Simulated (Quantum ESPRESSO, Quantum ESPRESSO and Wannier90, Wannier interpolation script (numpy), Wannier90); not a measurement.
# Turning the moments of MnPt

The moments of MnPt are set along different axes. Does the Hall vector follow them, and does its size change?

Program: Quantum ESPRESSO and Wannier90. Level of theory: PBE, plane waves, spinors with spin–orbit coupling; Wannier interpolation. Results are calculated unless marked as measured.

Report form: the programs' logs are mostly left out.

## Step 1: The structure

It takes space group P4/mmm (No. 123, tetragonal). Conventional cell: a = 2.830 Å, b = 2.830 Å, c = 3.660 Å, α = 90.00°, β = 90.00°, γ = 90.00°. Nearest to Mn lie 8 Pt at 2.71 Å and 4 Mn at 2.83 Å. Pt has 8 Mn at 2.71 Å and 4 Pt at 2.83 Å nearest. Farther neighbours are not listed.

The cell is taken from the Crystallography Open Database. 

## Step 2: The state with spin–orbit coupling, Quantum ESPRESSO

Without spin–orbit coupling the anomalous Hall conductivity of a collinear magnet vanishes, so the run uses two-component states. It also sets the energy scale for the windows of the Wannier step. With the coupling on, the direction of the moments lowers the symmetry and decides which components may be finite.

Starting order: parallel moments, majority spin along (0.00, 0.00, 1.00).

Input file scf.in:

```
&control
  calculation = 'scf', prefix = 'w', outdir = './tmp', pseudo_dir = './pseudo'
/
&system
  ibrav = 0, nat = 2, ntyp = 2
  ecutwfc = 82
  occupations = 'smearing', smearing = 'fd', degauss = 0.003675
  nbnd = 55
  noncolin = .true., lspinorb = .true.
  starting_magnetization(1) = 0.350, angle1(1) = 0.0000, angle2(1) = 0.0000
/
&electrons
  conv_thr = 1e-09, mixing_beta = 0.4, mixing_mode = 'plain', electron_maxstep = 100
/
CELL_PARAMETERS angstrom
 2.83000000 0.00000000 0.00000000
 0.00000000 2.83000000 0.00000000
 0.00000000 0.00000000 3.66000000
ATOMIC_SPECIES
 Mn 1.0 Mn.upf
 Pt 1.0 Pt.upf
ATOMIC_POSITIONS crystal
 Mn 0.00000000 0.00000000 0.00000000
 Pt 0.50000000 0.50000000 0.50000000
K_POINTS automatic
 7 7 6 0 0 0
```

On the command line:

```
$ OMP_NUM_THREADS=1 mpirun -n 4 pw.x -nk 4 -in scf.in > scf.out
```

Run time: 29 s. Hardware: 4 MPI ranks of Intel Xeon 6975P-C (Granite Rapids), shared host.

This step gave:

| Quantity | Value |
| --- | --- |
| Fermi energy | 19.54 eV |
| magnetization | 0, 0, 4.28 μB |
| absolute magnetization | 4.36 μB |

The run ends ferromagnetic, in the typed pattern.

## Step 3: States on the Wannier mesh

This interface needs every point of a uniform mesh, without symmetry, and many empty states for the outer window.

Input file nscf.in:

```
&control
  calculation = 'nscf', prefix = 'w', outdir = './tmp', pseudo_dir = './pseudo', verbosity = 'low'
/
&system
  ibrav = 0, nat = 2, ntyp = 2
  ecutwfc = 82
  occupations = 'smearing', smearing = 'fd', degauss = 0.003675
  nbnd = 90
  noncolin = .true., lspinorb = .true.
  starting_magnetization(1) = 0.350, angle1(1) = 0.0000, angle2(1) = 0.0000
  nosym = .true., noinv = .true.
/
&electrons
  conv_thr = 1e-09, mixing_beta = 0.4, mixing_mode = 'plain', electron_maxstep = 100, diago_full_acc = .true.
/
CELL_PARAMETERS angstrom
 2.83000000 0.00000000 0.00000000
 0.00000000 2.83000000 0.00000000
 0.00000000 0.00000000 3.66000000
ATOMIC_SPECIES
 Mn 1.0 Mn.upf
 Pt 1.0 Pt.upf
ATOMIC_POSITIONS crystal
 Mn 0.00000000 0.00000000 0.00000000
 Pt 0.50000000 0.50000000 0.50000000
K_POINTS crystal
100
 0.0000000000 0.0000000000 0.0000000000 0.01000000
 0.0000000000 0.0000000000 0.2500000000 0.01000000
 0.0000000000 0.0000000000 0.5000000000 0.01000000
 ... (the rest of the uniform mesh)
```

On the command line:

```
$ OMP_NUM_THREADS=1 mpirun -n 4 pw.x -nk 4 -in nscf.in > nscf.out
```

The job ended after 79 s (4 MPI ranks).

## Step 4: The interface to Wannier90

Overlaps between neighbouring points give spreads and the position operator; the spin matrices serve the spin current.

Input file pw2wan.in:

```
&inputpp
  outdir = './tmp', prefix = 'w', seedname = 'w'
  write_mmn = .true., write_amn = .true., write_spn = .true., spn_formatted = .true.
/
```

On the command line:

```
$ OMP_NUM_THREADS=1 mpirun -n 4 pw2wannier90.x -in pw2wan.in > pw2wannier90.out
```

Wall time 18 s (4 MPI ranks).

## Step 5: Wannier90

Wannier90 first disentangles the subspace, then fixes the gauge.

Input file w.win:

```
num_wann = 36
num_bands = 74
exclude_bands = 1-16
dis_win_max = 63.43
dis_froz_max = 22.54
dis_num_iter = 200
dis_conv_tol = 1e-7
dis_mix_ratio = 0.8
num_iter = 200
conv_tol = 1e-6
conv_window = 4
num_print_cycles = 50
guiding_centres = true
spinors = true
spn_formatted = true
write_u_matrices = true
begin projections
f=0.000000,0.000000,0.000000:s;p;d
f=0.500000,0.500000,0.500000:s;p;d
end projections
begin unit_cell_cart
ang
 2.83000000 0.00000000 0.00000000
 0.00000000 2.83000000 0.00000000
 0.00000000 0.00000000 3.66000000
end unit_cell_cart
begin atoms_frac
Mn 0.00000000 0.00000000 0.00000000
Pt 0.50000000 0.50000000 0.50000000
end atoms_frac
mp_grid = 5 5 4
begin kpoints
 0.0000000000 0.0000000000 0.0000000000
 0.0000000000 0.0000000000 0.2500000000
 0.0000000000 0.0000000000 0.5000000000
 ... (the rest of the uniform mesh)
end kpoints
```

On the command line:

```
$ OMP_NUM_THREADS=1 mpirun -n 4 wannier90.x w > wannier90.out
```

Numbers from this step:

| Property | Result |
| --- | --- |
| gauge-invariant spread | 25.00 Å² |
| diagonal spread | 0.004924 Å² |
| off-diagonal spread | 6.223 Å² |
| total spread | 31.23 Å² |

Interpolated by postw90 (geninterp) along a path through the zone, the model misses the run's bands near the Fermi energy by 14 meV r.m.s. (99 meV at most).

## Step 6: Interpolation on dense meshes

Now the model is summed over the zone. Several meshes show the convergence; the finer ones use the symmetry of the state to skip equivalent points.

A script takes Wannier90's subspace and gauge as they are, with no iterations of its own, and reads the exact spin matrices. Pairs of states closer than 0.02 eV are damped in the spin and orbital sums (the key broadening serves the optics alone). Meshes are rounded to multiples of the Wannier mesh, and the results are averaged over the point group, which imposes its zeros and equalities. Vectors are given as (σ_yz, σ_zx, σ_xy). The axis is that of the majority spin, which the programs print as a positive magnetization (up less down electrons); the magnetic moment of electrons points against their spin, so papers that count along it give the other sign.

Input file berry.in:

```
seed = w
model = wannier90
reduce_mesh = true
fermi_energy = 19.54070
temperature = 300
threads = 4
electrons = 17
moments = 0.000 -0.000 3.814  0.000 0.000 0.374
meshes = 35 35 28  75 75 60  110 110 88
outer_window = 10.04 63.43
frozen_window = 10.04 22.54
broadening = 0.2
plane = -0.5 -0.0 -0.5  1 0 0  0 0 1
plane_points = 61
node_window = 0.2
node_mesh = 14
```

On the command line:

```
$ python berry.py berry.in
```

Elapsed: 1.9 min, on 4 threads; peak memory 0.46 GiB.

Counting electrons on the dense mesh moves the Fermi energy by +48 meV from the typed one; the mesh and smearing of the self-consistent run and the miss of the model all enter. All sums of the script use the moved value.

The model follows the run's bands within 1.5 eV of the Fermi energy to 14 meV r.m.s. and 99 meV at worst, inside the 50 and 400 meV that were set as limits.

On the meshes from coarse to fine the Hall conductivity along the spin axis at 300 K reads -519, -567 and -562 S/cm. The last step changes it by under 1 %, so at the Fermi energy the sum has settled for this model.

On the meshes from coarse to fine the spin Hall component z:xy at 300 K reads 491, 511 and 514 (hbar/e) S/cm. The last step changes it by under 1 %, so at the Fermi energy the sum has settled for this model.

T = 300 K, mesh [110, 110, 88]. Table of anomalous Hall conductivity, xy by shift of the Fermi energy, zero at the neutral filling:

```tsv
shift of the Fermi energy (eV)	anomalous Hall conductivity, xy (S/cm)
-1.50	-720
-1.40	-294
-1.30	-14.5
-1.20	-445
-1.10	-1227
-1.00	-2072
-0.90	-2577
-0.80	-2677
-0.65	-2404
-0.55	-2269
-0.45	-1992
-0.35	-1313
-0.25	-1111
-0.15	-759
-0.05	-569
0.00	-562
0.05	-630
0.15	-809
0.25	-900
0.35	-893
0.45	-888
0.55	-919
0.65	-957
0.80	-1004
0.90	-957
1.00	-688
1.10	-209
1.20	103
1.30	484
1.40	723
1.50	410
```

T = 300 K, mesh [110, 110, 88]. Spin Hall conductivity, z:xy against shift of the Fermi energy, zero at the neutral filling:

```tsv
shift of the Fermi energy (eV)	spin Hall conductivity, z:xy ((hbar/e) S/cm)
-1.50	60.2
-1.40	-33
-1.35	-8.6
-1.25	336
-1.20	515
-1.10	763
-1.00	951
-0.95	1077
-0.85	1238
-0.75	1188
-0.70	1152
-0.60	1154
-0.55	1143
-0.45	949
-0.35	676
-0.30	604
-0.20	626
-0.10	582
-0.05	546
0.00	514
0.05	473
0.10	414
0.20	344
0.30	332
0.35	321
0.45	290
0.55	254
0.60	230
0.70	180
0.75	164
0.85	173
0.95	275
1.00	326
1.10	372
1.20	400
1.25	405
1.35	478
1.40	516
1.50	512
```

## Step 7: Self-consistent run, Quantum ESPRESSO

The moments are set along another axis, and the chain is run anew.

Starting order: parallel moments, majority spin along (1.00, 0.00, 0.00).

scf.in: that of step 2 with these lines changed.

```diff
@@ -9,3 +9,3 @@
   noncolin = .true., lspinorb = .true.
-  starting_magnetization(1) = 0.350, angle1(1) = 0.0000, angle2(1) = 0.0000
+  starting_magnetization(1) = 0.350, angle1(1) = 90.0000, angle2(1) = 0.0000
 /
```

On the command line:

```
$ OMP_NUM_THREADS=1 mpirun -n 4 pw.x -nk 4 -in scf.in > scf.out
```

Run time: 41 s. Hardware: 4 MPI ranks; 2.7 min of CPU time.

Numbers from this step:

- Fermi energy: 19.54 eV
- magnetization: 4.28, 0, 0 μB
- absolute magnetization: 4.36 μB

The run ends ferromagnetic, in the typed pattern.

## Step 8: Subspace and localisation

Wannier90 is run for this member, with up to 200 localisation steps.

w.win: that of step 5 with these lines changed.

```diff
@@ -3,3 +3,3 @@
 exclude_bands = 1-16
-dis_win_max = 63.43
+dis_win_max = 63.24
 dis_froz_max = 22.54
```

On the command line:

```
$ OMP_NUM_THREADS=1 mpirun -n 4 wannier90.x w > wannier90.out
```

Numbers from this step:

| Property | Result |
| --- | --- |
| gauge-invariant spread | 25.03 Å² |
| diagonal spread | 0.004326 Å² |
| off-diagonal spread | 6.144 Å² |
| total spread | 31.18 Å² |

Interpolated by postw90 (geninterp) along a path through the zone, the model misses the run's bands near the Fermi energy by 15 meV r.m.s. (111 meV at most).

## Step 9: Interpolation on dense meshes

The same sums are made on Wannier90's model.

Input file berry.in:

```
seed = w
model = wannier90
reduce_mesh = true
fermi_energy = 19.53559
temperature = 300
threads = 4
electrons = 17
moments = 3.817 0.000 0.000  0.371 0.000 0.000
meshes = 25 25 20  60 60 48  90 90 72
outer_window = 10.04 63.24
frozen_window = 10.04 22.54
broadening = 0.2
plane = -0.5 -0.0 -0.5  1 0 0  0 0 1
plane_points = 61
node_window = 0.2
node_mesh = 14
```

On the command line:

```
$ python berry.py berry.in
```

Wall time 2 min (4 threads); peak memory 0.45 GiB.

Counting electrons on the dense mesh moves the Fermi energy by +44 meV from the typed one; the mesh and smearing of the self-consistent run and the miss of the model all enter. All sums of the script use the moved value.

The model follows the run's bands within 1.5 eV of the Fermi energy to 15 meV r.m.s. and 111 meV at worst, inside the 50 and 400 meV that were set as limits.

On the meshes from coarse to fine the Hall conductivity along the spin axis at 300 K reads -792, -855 and -857 S/cm. The last step changes it by under 1 %, so at the Fermi energy the sum has settled for this model.

On the meshes from coarse to fine the spin Hall component x:yz at 300 K reads 423, 365 and 369 (hbar/e) S/cm. The last step changes it by under 1 %.

T = 300 K, mesh [90, 90, 72]. Table of anomalous Hall conductivity, yz by shift of the Fermi energy, zero at the neutral filling:

```tsv
shift of the Fermi energy (eV)	anomalous Hall conductivity, yz (S/cm)
-1.50	979
-1.40	523
-1.35	233
-1.25	-277
-1.20	-607
-1.10	-1203
-1.00	-1474
-0.95	-1470
-0.85	-1331
-0.75	-1314
-0.70	-1354
-0.60	-1548
-0.55	-1641
-0.45	-1791
-0.35	-1544
-0.30	-1456
-0.20	-1392
-0.10	-1166
-0.05	-1026
0.00	-858
0.05	-684
0.10	-548
0.20	-332
0.30	-147
0.35	-145
0.45	-157
0.55	-180
0.60	-189
0.70	-262
0.75	-274
0.85	-213
0.95	-262
1.00	-416
1.10	-521
1.20	-480
1.25	-493
1.35	-624
1.40	-706
1.50	-490
```

T = 300 K, mesh [90, 90, 72]. The spin Hall conductivity, x:yz by shift of the Fermi energy, zero at the neutral filling:

```tsv
shift of the Fermi energy (eV)	spin Hall conductivity, x:yz ((hbar/e) S/cm)
-1.50	-14.5
-1.40	55.8
-1.35	116
-1.25	246
-1.20	332
-1.10	682
-1.00	966
-0.95	992
-0.85	983
-0.75	1005
-0.70	990
-0.60	943
-0.55	939
-0.45	913
-0.35	699
-0.30	649
-0.20	606
-0.10	505
-0.05	442
0.00	369
0.05	308
0.10	269
0.20	233
0.30	210
0.35	217
0.45	217
0.55	200
0.60	190
0.70	144
0.75	126
0.85	130
0.95	157
1.00	144
1.10	139
1.20	209
1.25	269
1.35	253
1.40	264
1.50	272
```

## Step 10: Side by side

```tsv
run	Hall conductivity along the spin axis (S/cm)	miss along the path near the Fermi energy, r.m.s. (eV)	Hall vector (S/cm)
spin along (0.00, 0.00, 1.00)	-562	0.0136	(0, 0, -562)
spin along (1.00, 0.00, 0.00)	-857	0.0148	(-857, 0, 0)
```

## Step 11: Results

```
Hall conductivity along the spin axis, spin along (0.00, 0.00, 1.00) : -562 S/cm
Hall conductivity along the spin axis, spin along (1.00, 0.00, 0.00) : -857 S/cm
```

**Reading.** The part along the spin axis is -562 and -857 S/cm for the axes in turn, a spread of 34 % of the largest, against a last mesh step of up to 5.0 S/cm. The free energy is lowest for spin along (0.00, 0.00, 1.00), by 3.8 meV a cell; on these meshes that difference is a rough guide at best. Only the intrinsic part is computed; wherever there are carriers, scattering adds side-jump and skew parts of either sign. The typed magnetic state was kept; it was not shown to be the lowest, and a real sample may order otherwise.

[Logs and program files are shortened in this print: banners, set-up blocks, solver, clock and traceback lines can be left out without a mark of their own.]

[Logs are printed without paths, hosts, clocks, repeated set-up lines and the standing remarks that a program may print on its own settings, such as how far it seeks lower states.]

[Hosts, paths, dates, database ids (printed as entryN), source tags and the programs' standing remarks are cut or masked in the printed files.]

[Where a cell is said to come from a database of computed structures, the database is the Materials Project.]

[Lattice constants of own cells that a recipe calls measured were typed without a cited source.]

[This study's Quantum ESPRESSO runs used version 7.5.]
